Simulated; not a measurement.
Consider EuSe (Fm-3m), space group Fm-3m.

The structure is cubic, space group Fm-3m (No. 225). The conventional cell has a = 6.105 Å, b = 6.105 Å, c = 6.105 Å, α = 90.00°, β = 90.00°, γ = 90.00°. Nearest to Eu lie 6 Se at 3.05 Å. Nearest to Se lie 6 Eu at 3.05 Å. Farther neighbours and most contacts between anions are not listed.

```cif
data_structure
_symmetry_space_group_name_H-M 'P 1'
_symmetry_Int_Tables_number 1
_cell_length_a 4.3171
_cell_length_b 4.3171
_cell_length_c 4.3171
_cell_angle_alpha 60.000
_cell_angle_beta 60.000
_cell_angle_gamma 60.000
_cell_volume 56.89
loop_
_atom_site_label
_atom_site_type_symbol
_atom_site_fract_x
_atom_site_fract_y
_atom_site_fract_z
_atom_site_occupancy
Eu1 Eu 0.00000 0.00000 0.00000 1
Se2 Se 0.50000 0.50000 0.50000 1
```

Method: DFT PBEsol+U, scalar-relativistic, plane waves, PAW. Run with cutoff 420 eV, 8×8×8 k-mesh, Gaussian occupations, smearing width 0.02 eV, collinear spin, U eff Eu: 6.0 eV, Hubbard terms Eu f U_eff 6 eV, starting moments 7.56 0 μB. The run is spin-polarised. With the field response the log warns that the k mesh is coarse for the force constants too, so the frequencies may not be converged. The ferromagnetic order comes from parallel starting moments and need not be the ground state. Spin-orbit coupling is left out, which can matter for the heavy elements here.

Transverse modes.

**Question.** Predict the infrared spectrum.

2 atoms give 3 optical modes at Γ; symmetry groups them and decides which can show, and 1 distinct line is stronger than 1 % of the strongest. The crystal has an inversion centre, so only odd (u) modes absorb infrared light. The infrared spectrum is led by the line at 124 cm⁻¹ (T1u).

Transverse modes. Infrared lines, with heights relative to the strongest:

```csv
position (cm⁻¹),label,relative intensity
124,T1u,100
```

The run (DFPT phonons, PBEsol+U, spin-polarised, EuSe, 2 atoms, k-mesh 8×8×8, cutoff 420 eV) took 79 s on 4 threads of Arm Neoverse V2, shared host.

[Logs are printed without paths, hosts, clocks, repeated set-up lines and the standing remarks that a program may print on its own settings, such as how far it seeks lower states.]

[Hosts, paths, dates, database ids (printed as entryN), source tags and the programs' standing remarks are cut or masked in the printed files.]
